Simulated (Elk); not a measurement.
# Cost against accuracy in the optics of KF (Carobbiite)

Aim: to see which settings the spectrum of KF (Carobbiite) depends on, and what each costs.

Method: DFT, LDA, all-electron APW+lo, Dirac cores, scalar-relativistic bands, independent-particle optical response without local fields, in Elk 11.2.3 (patched build).

## (1) The structure

Symmetry: Fm-3m, No. 225, cubic system. The conventional cell has a = 5.344 Å, b = 5.344 Å, c = 5.344 Å, α = 90.00°, β = 90.00°, γ = 90.00°. Nearest to K lie 6 F at 2.67 Å. Nearest to F lie 6 K at 2.67 Å. Farther neighbours and most contacts between anions are not listed.

## (2) Ground state

First the ground state: is it a metal or has it a gap?

This step: DFT, LDA, all-electron APW+lo, Dirac cores, scalar-relativistic bands, ground state (Elk 11.2.3 (patched build)).

The input, elk.in:

```
tasks
  0
  120

xctype
  3

nempty
  12

lorbcnd
  .true.

rgkmax
  7.0

swidth
  0.0018375

maxscl
  100

epsengy
  1e-05

sppath
  './'

avec
  0.000000000000 5.049064746081 5.049064746081
  5.049064746081 0.000000000000 5.049064746081
  5.049064746081 5.049064746081 0.000000000000

atoms
  2
  'K.in'
  1
  0.000000000000 0.000000000000 0.000000000000   0.000 0.000 0.000
  'F.in'
  1
  0.500000000000 0.500000000000 0.500000000000   0.000 0.000 0.000

ngridk
  10 10 10
```

Started as:

```
> OMP_NUM_THREADS=4 elk
```

Numbers of over 12 decimals in the logs are rounded to 6 here.

Output:

```text
┌─────────────────────────┐
│ Elk code version 11.2.3 │
└─────────────────────────┘

All units are atomic (Hartree, Bohr, etc.)

┌─────────────────────────────────────────────────┐
│ Ground-state run starting from atomic densities │
└─────────────────────────────────────────────────┘

Lattice vectors :
   0.000000000       5.049064746       5.049064746
   5.049064746       0.000000000       5.049064746
   5.049064746       5.049064746       0.000000000

Reciprocal lattice vectors :
 -0.6222127882      0.6222127882      0.6222127882
[...]
Charges :
 core                        :    12.00000000
 valence                     :    16.00000000
 interstitial                :    1.424746686
 muffin-tins (core leakage)
  species : 1 (K)
   atom 1                    :    17.60642818     ( -0.3353515165E-05)
  species : 2 (F)
   atom 1                    :    8.968825131     ( -0.4730093978E-05)
 total in muffin-tins        :    26.57525331
 total calculated charge     :    28.00003160
 total charge                :    28.00000000
 error                       :   0.3159657297E-04

┌──────────────────────────────┐
│ Self-consistent loop stopped │
└──────────────────────────────┘

Wrote STATE.OUT
[key lines of the parts left out:]
total energy                :     -700.07771914000
```

Elapsed: 5.9 s, on 4 threads of Arm Neoverse V1, shared host; peak memory 0.06 GiB.

Read-outs, printed or worked out from the files:

| Property | Result |
| --- | --- |
| total energy | -700.1 Ha |
| Fermi energy | -0.7489 eV |
| DOS at the Fermi level | 2.00e-9 states/eV/cell |
| gap on the k-mesh | 5.816 eV |
| direct gap on the mesh | 5.816 eV |

There is a gap, 5.82 eV on this mesh (points off the mesh can give less), so no carriers' term is needed.

## (3) Independent particles

The spectrum is a sum over vertical transitions between filled and empty bands at the fixed density, so many empty bands are needed.

This step: DFT, LDA, all-electron APW+lo, Dirac cores, scalar-relativistic bands, independent-particle optical response without local fields (Elk 11.2.3 (patched build)).

elk.in: that of step 2 with these lines changed.

```diff
@@ -1,4 +1,6 @@
 tasks
-  0
-  120
+  121
+
+optcomp
+  1 1
 
@@ -17,9 +19,7 @@
 swidth
-  0.0018375
+  0.0055124
 
-maxscl
-  100
-
-epsengy
-  1e-05
+wplot
+  400 100 0
+  0.0 0.58799
```

Started as:

```
> OMP_NUM_THREADS=4 elk
```

Output:

```text
┌─────────────────────────────────┐
│ Elk code version 11.2.3 started │
└─────────────────────────────────┘

┌────────────────────┐
│ Current task : 121 │
└────────────────────┘

Info(dielectric):
 dielectric tensor written to EPSILON_ij.OUT
 optical conductivity written to SIGMA_ij.OUT
 for components
  i = 1, j = 1

┌──────────────────┐
│ Elk code stopped │
└──────────────────┘
```

Wall time 0.99 s (4 threads); peak memory 0.04 GiB; 3.8 s of CPU time.

This step gave:

```
electronic dielectric constant ε∞, mean over x, y and z (by symmetry where fewer were run) : 2.055
main peak of Im epsilon, first axis                                                        : 9.957 eV
```

The Im ε, E ∥ x has structure finer than the step of the table below, so its rows give means over 0.5 eV, whole bins alone (the curve runs from 0 to 16.0 eV). Peaks (eV: height): 9.96: 1.78, 11.84: 1.21, 13.48: 1.00, 14.20: 1.13, 15.28: 1.25.

Values under the direct gap are tails of Lorentzian lines. The Im ε, E ∥ x by photon energy; means over each step:

```tsv
photon energy (eV)	Im ε, E ∥ x
0.5	0.00107
1.0	0.00219
1.5	0.00338
2.0	0.00471
2.5	0.00626
3.0	0.00815
3.5	0.0106
4.0	0.0139
4.5	0.0190
5.0	0.0283
5.5	0.0585
6.0	0.239
6.5	0.370
7.0	0.510
7.5	0.596
8.0	0.735
8.5	1.07
9.0	1.26
9.5	1.42
10.0	1.64
10.5	1.11
11.0	0.551
11.5	0.964
12.0	1.11
12.5	0.691
13.0	0.790
13.5	0.921
14.0	0.926
14.5	0.852
15.0	0.926
15.5	0.873
```

## (4) RPA with local fields

Local fields let the induced charge screen the field inside the cell, which as a rule lowers ε, most along directions where the density is uneven.

This step: DFT, LDA, all-electron APW+lo, Dirac cores, scalar-relativistic bands, RPA, optical limit (Elk 11.2.3 (patched build)).

elk.in: that of step 3 with these lines changed.

```diff
@@ -1,3 +1,9 @@
 tasks
-  121
+  320
+
+fxctype
+  1
+
+gmaxrf
+  2.0
```

Started as:

```
> OMP_NUM_THREADS=4 elk
```

Output:

```text
┌─────────────────────────────────┐
│ Elk code version 11.2.3 started │
└─────────────────────────────────┘

┌────────────────────┐
│ Current task : 320 │
└────────────────────┘

Info(tddftlr):
 Dielectric tensor written to EPSILON_TDDFT_ij.OUT
 Inverse written to EPSINV_TDDFT_ij.OUT
 Macroscopic part written to EPSM_TDDFT_ij.OUT
 for components
  i = 1, j = 1

 Faraday angle parameters Δδ and Δβ written to FARADAY.OUT
 MOKE Kerr angle written to KERR_TDDFT.OUT
 Magnetic linear dichroism (MLD) spectrum written to MLD.OUT

 Note that the q-vector is zero and therefore the head of the
 tensor is a 3 × 3 matrix and the wings are 3 × ngrf matrices

┌──────────────────┐
│ Elk code stopped │
└──────────────────┘
```

Elapsed: 60 s, on 4 threads; peak memory 0.06 GiB; 3.9 min of CPU time.

This step gave:

- electronic dielectric constant ε∞, mean over x, y and z (by symmetry where fewer were run): 1.916
- main peak of Im epsilon, first axis: 9.982 eV

The runs together. The Im ε by photon energy; read off at these points:

```tsv
photon energy (eV)	base run	RPA with local fields
0.00	0	-
0.50	0.00107	9.6e-4
1.00	0.00218	0.00195
1.50	0.00337	0.00302
2.00	0.00471	0.00423
2.50	0.00625	0.00563
3.00	0.00813	0.00734
3.50	0.0105	0.00955
4.00	0.0138	0.0126
4.50	0.0188	0.0173
5.00	0.0278	0.0258
5.50	0.0531	0.0502
6.00	0.210	0.203
6.50	0.331	0.319
7.00	0.490	0.472
7.50	0.674	0.639
8.00	0.660	0.608
8.50	1.14	1.01
9.00	1.32	1.16
9.50	1.45	1.30
10.00	1.75	1.66
10.50	1.08	1.11
11.00	0.521	0.494
11.50	1.03	0.940
11.84	1.21	1.14
12.00	1.12	1.07
12.50	0.623	0.596
13.00	0.823	0.738
13.50	1.00	0.905
14.00	0.882	0.783
14.20	1.13	1.04
14.50	0.790	0.762
15.00	0.846	0.807
15.28	1.25	1.26
15.50	0.824	0.893
```

ε∞ goes from 2.06 to 1.92 and the main peak goes from 9.96 to 9.98 eV, at 9.6 times the base run's time with the bands' step included (this step alone took 60 s, against 0.99 s).

## (5) Bootstrap kernel

A long-range kernel whose strength is iterated with ε.

This step: DFT, LDA, all-electron APW+lo, Dirac cores, scalar-relativistic bands, linear-response TDDFT with the bootstrap kernel, optical limit (Elk 11.2.3 (patched build)).

elk.in: that of step 4 with these lines changed.

```diff
@@ -4,3 +4,3 @@
 fxctype
-  1
+  210
```

Started as:

```
> OMP_NUM_THREADS=4 elk
```

Output:

```text
┌─────────────────────────────────┐
│ Elk code version 11.2.3 started │
└─────────────────────────────────┘

┌────────────────────┐
│ Current task : 320 │
└────────────────────┘
Info(tddftlr): done 10 bootstrap iterations
 head of matrix v⁻¹⸍² f_xc v⁻¹⸍² :   0.3417957375
  multiplied by -4π gives α :   -4.295131911
Info(tddftlr): done 20 bootstrap iterations
 head of matrix v⁻¹⸍² f_xc v⁻¹⸍² :   0.3414551089
  multiplied by -4π gives α :   -4.290851447

Info(tddftlr):
 Dielectric tensor written to EPSILON_TDDFT_ij.OUT
 Inverse written to EPSINV_TDDFT_ij.OUT
 Macroscopic part written to EPSM_TDDFT_ij.OUT
 for components
  i = 1, j = 1

 Faraday angle parameters Δδ and Δβ written to FARADAY.OUT
 MOKE Kerr angle written to KERR_TDDFT.OUT
 Magnetic linear dichroism (MLD) spectrum written to MLD.OUT

 Note that the q-vector is zero and therefore the head of the
 tensor is a 3 × 3 matrix and the wings are 3 × ngrf matrices

┌──────────────────┐
│ Elk code stopped │
└──────────────────┘
```

The job ended after 60 s (4 threads; peak memory 0.07 GiB; 3.9 min of CPU time).

Read-outs, printed or worked out from the files:

```
electronic dielectric constant ε∞, mean over x, y and z (by symmetry where fewer were run) : 2.358
main peak of Im epsilon, first axis                                                        : 8.293 eV
centre of weight of the strongest loss peak in the window                                  : 10.33 eV
```

The Im ε has structure finer than the step of the table below, so its rows give means over 0.5 eV, whole bins alone (the curve runs from 0.0400 to 16.0 eV). Peaks (eV: height): RPA with local fields 10.00: 1.66, 11.84: 1.14, 13.52: 0.909, 14.20: 1.04, 15.28: 1.26; bootstrap kernel 6.16: 1.45, 6.76: 1.98, 7.44: 2.15, 7.80: 2.30, 8.28: 2.74, 11.48: 1.43, 15.20: 1.31.

The runs together. Table of Im ε by photon energy; means over each step:

```tsv
photon energy (eV)	RPA with local fields	bootstrap kernel
0.5	9.6e-4	0.00210
1.0	0.00196	0.00431
1.5	0.00303	0.00673
2.0	0.00423	0.00953
2.5	0.00564	0.0129
3.0	0.00736	0.0173
3.5	0.00958	0.0233
4.0	0.0127	0.0321
4.5	0.0174	0.0469
5.0	0.0263	0.0777
5.5	0.0555	0.195
6.0	0.231	0.932
6.5	0.357	1.38
7.0	0.492	1.56
7.5	0.563	1.91
8.0	0.673	2.17
8.5	0.950	2.46
9.0	1.12	2.31
9.5	1.27	2.01
10.0	1.53	1.69
10.5	1.11	0.897
11.0	0.521	0.704
11.5	0.885	1.33
12.0	1.06	1.15
12.5	0.659	0.748
13.0	0.708	0.978
13.5	0.834	1.06
14.0	0.837	1.07
14.5	0.816	0.892
15.0	0.889	1.09
15.5	0.913	0.796
```

Against “RPA with local fields”: ε∞ goes from 1.92 to 2.36 and the main peak, at 9.98 eV before, now lies at 8.29 eV, at about the same cost with the bands' step included (this step alone took 60 s, against 60 s).

## (6) Ground state with PBE

The potential changes, so the ground state is converged anew from the last density.

This step: DFT, PBE, all-electron APW+lo, Dirac cores, scalar-relativistic bands, ground state (Elk 11.2.3 (patched build)).

elk.in: that of step 5 with these lines changed.

```diff
@@ -1,15 +1,7 @@
 tasks
-  320
-
-fxctype
-  210
-
-gmaxrf
-  2.0
-
-optcomp
-  1 1
+  1
+  120
 
 xctype
-  3
+  20
 
@@ -25,7 +17,9 @@
 swidth
-  0.0055124
+  0.0018375
 
-wplot
-  400 100 0
-  0.0 0.58799
+maxscl
+  100
+
+epsengy
+  1e-05
```

Started as:

```
> OMP_NUM_THREADS=4 elk
```

Output:

```text
nuclear-nuclear             :     -118.79416286501
 electron-nuclear            :     -1444.1578549858
 Hartree                     :      201.19701642139
 Madelung                    :     -839.22964430219
 xc potential                :     -55.746568443866
 exchange                    :     -42.755324286061
 correlation                 :     -1.065828
 electron entropic           :    -0.45090513789212E-11
 total energy                :     -701.60589791413

Density of states at Fermi energy :   0.5442079046E-07
[...]
Charges :
 core                        :    12.00000000
 valence                     :    16.00000000
 interstitial                :    1.376536913
 muffin-tins (core leakage)
  species : 1 (K)
   atom 1                    :    17.62314938     ( -0.1015141429E-06)
  species : 2 (F)
   atom 1                    :    9.000313706     ( -0.2954230545E-06)
 total in muffin-tins        :    26.62346309
 total calculated charge     :    28.00002269
 total charge                :    28.00000000
 error                       :   0.2268909460E-04

┌──────────────────────────────┐
│ Self-consistent loop stopped │
└──────────────────────────────┘

Wrote STATE.OUT
[key lines of the parts left out:]
total energy                :     -702.13304379015
```

Elapsed: 7.3 s, on 4 threads; peak memory 0.07 GiB.

Numbers from this step:

- total energy: -702.1 Ha
- Fermi energy: -0.3423 eV
- gap on the k-mesh: 6.212 eV
- direct gap on the mesh: 6.212 eV

With PBE the gap on the mesh is 6.21 eV, against 5.82 eV in the first ground state.

## (7) Functional PBE

Another local or semilocal functional on the same cell shows how much of the result is the choice of functional.

This step: DFT, PBE, all-electron APW+lo, Dirac cores, scalar-relativistic bands, independent-particle optical response without local fields (Elk 11.2.3 (patched build)).

elk.in: that of step 6 with these lines changed.

```diff
@@ -1,4 +1,6 @@
 tasks
-  1
-  120
+  121
+
+optcomp
+  1 1
 
@@ -17,9 +19,7 @@
 swidth
-  0.0018375
+  0.0055124
 
-maxscl
-  100
-
-epsengy
-  1e-05
+wplot
+  400 100 0
+  0.0 0.58799
```

Started as:

```
> OMP_NUM_THREADS=4 elk
```

Output:

```text
┌─────────────────────────────────┐
│ Elk code version 11.2.3 started │
└─────────────────────────────────┘

Info(readinput): the functional depends on the density's gradient
 muffin-tin radial points multiplied by    2.00000
 (not where nrmtscf is given)

┌────────────────────┐
│ Current task : 121 │
└────────────────────┘

Info(dielectric):
 dielectric tensor written to EPSILON_ij.OUT
 optical conductivity written to SIGMA_ij.OUT
 for components
  i = 1, j = 1

┌──────────────────┐
│ Elk code stopped │
└──────────────────┘
```

Run time: 1.1 s. Hardware: 4 threads; peak memory 0.04 GiB.

Read-outs, printed or worked out from the files:

```
electronic dielectric constant ε∞, mean over x, y and z (by symmetry where fewer were run) : 1.988
main peak of Im epsilon, first axis                                                        : 10.29 eV
```

The Im ε has structure finer than the step of the table below, so its rows give means over 0.5 eV, whole bins alone (the curve runs from 0 to 16.0 eV). Peaks (eV: height): base run 9.96: 1.78, 11.84: 1.21, 13.48: 1.00, 14.20: 1.13, 15.28: 1.25; functional PBE 10.28: 1.72, 12.00: 1.18, 13.64: 0.978, 14.28: 1.05, 15.48: 1.00.

The runs together. Im ε against photon energy; means over each step:

```tsv
photon energy (eV)	base run	functional PBE
0.5	0.00107	9.1e-4
1.0	0.00219	0.00185
1.5	0.00338	0.00285
2.0	0.00471	0.00395
2.5	0.00626	0.00521
3.0	0.00815	0.00670
3.5	0.0106	0.00854
4.0	0.0139	0.0109
4.5	0.0190	0.0143
5.0	0.0283	0.0196
5.5	0.0585	0.0300
6.0	0.239	0.0705
6.5	0.370	0.259
7.0	0.510	0.400
7.5	0.596	0.453
8.0	0.735	0.626
8.5	1.07	0.766
9.0	1.26	1.06
9.5	1.42	1.28
10.0	1.64	1.43
10.5	1.11	1.52
11.0	0.551	0.774
11.5	0.964	0.759
12.0	1.11	1.11
12.5	0.691	0.814
13.0	0.790	0.718
13.5	0.921	0.874
14.0	0.926	0.832
14.5	0.852	0.836
15.0	0.926	0.650
15.5	0.873	0.885
```

ε∞ goes from 2.06 to 1.99 and the main peak goes from 9.96 to 10.3 eV, at about the same cost with the bands' step included (this step alone took 1.1 s, against 0.99 s).

## (8) Ground state with TB-mBJ

This step: DFT, mBJ, all-electron APW+lo, Dirac cores, scalar-relativistic bands, ground state (Elk 11.2.3 (patched build)).

elk.in: that of step 7 with these lines changed.

```diff
@@ -1,9 +1,10 @@
 tasks
-  121
-
-optcomp
-  1 1
+  1
+  120
 
 xctype
-  20
+  100 208 12
+
+metagga
+  .true.
 
@@ -19,7 +20,9 @@
 swidth
-  0.0055124
+  0.0018375
 
-wplot
-  400 100 0
-  0.0 0.58799
+maxscl
+  100
+
+epsengy
+  1e-05
```

Started as:

```
> OMP_NUM_THREADS=4 elk
```

Output:

```text
:      201.67519248074
 Madelung                    :     -840.79740493564
 xc potential                :     -57.694740262770
 exchange                    :      0.000000
 correlation                 :      0.000000
 electron entropic           :    -0.45188652253627E-11
 total energy                :     -657.31877999820

Density of states at Fermi energy :   0.5442460999E-07
 (states/Hartree/unit cell)

Estimated indirect band gap :   0.2293684594
 from k-point 1 to k-point 1
Estimated direct band gap   :   0.2293684594
 at k-point 1

[...]
valence                     :    16.00000000
 interstitial                :    1.036559268
 muffin-tins (core leakage)
  species : 1 (K)
   atom 1                    :    17.71932418     (  0.8306222021E-07)
  species : 2 (F)
   atom 1                    :    9.244116554     ( -0.3562860940E-07)
 total in muffin-tins        :    26.96344073
 total calculated charge     :    28.00001450
 total charge                :    28.00000000
 error                       :   0.1450405249E-04

Tran-Blaha '09 constant c :    1.532809897

┌──────────────────────────────┐
│ Self-consistent loop stopped │
└──────────────────────────────┘

Wrote STATE.OUT
[key lines of the parts left out:]
total energy                :     -657.67070791450
```

Elapsed: 20 s, on 4 threads; peak memory 0.14 GiB; 62 s of CPU time.

This step gave:

```
Fermi energy           : 1.871 eV
gap on the k-mesh      : 10.13 eV
direct gap on the mesh : 10.13 eV
```

With TB-mBJ the gap on the mesh is 10.13 eV, against 5.82 eV in the first ground state.

## (9) Functional TB-mBJ

TB-mBJ opens gaps towards measured values at semilocal cost, and tends to narrow the bands.

This step: DFT, mBJ, all-electron APW+lo, Dirac cores, scalar-relativistic bands, independent-particle optical response without local fields (Elk 11.2.3 (patched build)).

elk.in: that of step 8 with these lines changed.

```diff
@@ -1,4 +1,6 @@
 tasks
-  1
-  120
+  121
+
+optcomp
+  1 1
 
@@ -20,9 +22,7 @@
 swidth
-  0.0018375
+  0.0055124
 
-maxscl
-  100
-
-epsengy
-  1e-05
+wplot
+  400 100 0
+  0.0 0.58799
```

Started as:

```
> OMP_NUM_THREADS=4 elk
```

Output:

```text
┌─────────────────────────────────┐
│ Elk code version 11.2.3 started │
└─────────────────────────────────┘

Info(readinput): parameters set by metagga option
 lmaxi : 2
 gmaxvr :    16.00000000
 nrmtscf :    3.000000000
 msmgmt : 4
 epspot :    1000000.000
 epsengy :   0.1000000000E-05
 rminall :   0.1000000000E-04

┌────────────────────┐
│ Current task : 121 │
└────────────────────┘

Info(dielectric):
 dielectric tensor written to EPSILON_ij.OUT
 optical conductivity written to SIGMA_ij.OUT
 for components
  i = 1, j = 1

┌──────────────────┐
│ Elk code stopped │
└──────────────────┘
```

Elapsed: 1.1 s, on 4 threads; peak memory 0.05 GiB; 4.2 s of CPU time.

Read-outs, printed or worked out from the files:

```
electronic dielectric constant ε∞, mean over x, y and z (by symmetry where fewer were run) : 1.614
main peak of Im epsilon, first axis                                                        : 13.07 eV
```

TB-mBJ gaps from this build of Elk lie 0.1 to 0.25 eV off published all-electron values in test cases.

The Im ε has structure finer than the step of the table below, so its rows give means over 0.5 eV, whole bins alone (the curve runs from 0 to 16.0 eV). Peaks (eV: height): base run 9.96: 1.78, 11.84: 1.21, 13.48: 1.00, 14.20: 1.13, 15.28: 1.25; functional TB-mBJ 13.08: 1.26.

The runs together. The Im ε by photon energy; means over each step:

```tsv
photon energy (eV)	base run	functional TB-mBJ
0.5	0.00107	2.8e-4
1.0	0.00219	5.7e-4
1.5	0.00338	8.7e-4
2.0	0.00471	0.00118
2.5	0.00626	0.00150
3.0	0.00815	0.00185
3.5	0.0106	0.00224
4.0	0.0139	0.00266
4.5	0.0190	0.00313
5.0	0.0283	0.00367
5.5	0.0585	0.00429
6.0	0.239	0.00503
6.5	0.370	0.00594
7.0	0.510	0.00706
7.5	0.596	0.00851
8.0	0.735	0.0105
8.5	1.07	0.0133
9.0	1.26	0.0177
9.5	1.42	0.0264
10.0	1.64	0.0597
10.5	1.11	0.171
11.0	0.551	0.304
11.5	0.964	0.508
12.0	1.11	0.737
12.5	0.691	1.07
13.0	0.790	1.22
13.5	0.921	1.18
14.0	0.926	0.995
14.5	0.852	0.807
15.0	0.926	0.752
15.5	0.873	0.426
```

ε∞ goes from 2.06 to 1.61 and the main peak, at 9.96 eV before, now lies at 13.1 eV, at 3.1 times the base run's time with the bands' step included (this step alone took 1.1 s, against 0.99 s).

(Continued in part 2 of 2.)

[Machine, clock and banner lines and Python warnings are left out of the logs.]

[Logs are printed without paths, hosts, clocks, repeated set-up lines and the standing remarks that a program may print on its own settings, such as how far it seeks lower states.]

[Hosts, paths, dates, database ids (printed as entryN), source tags and the programs' standing remarks are cut or masked in the printed files.]
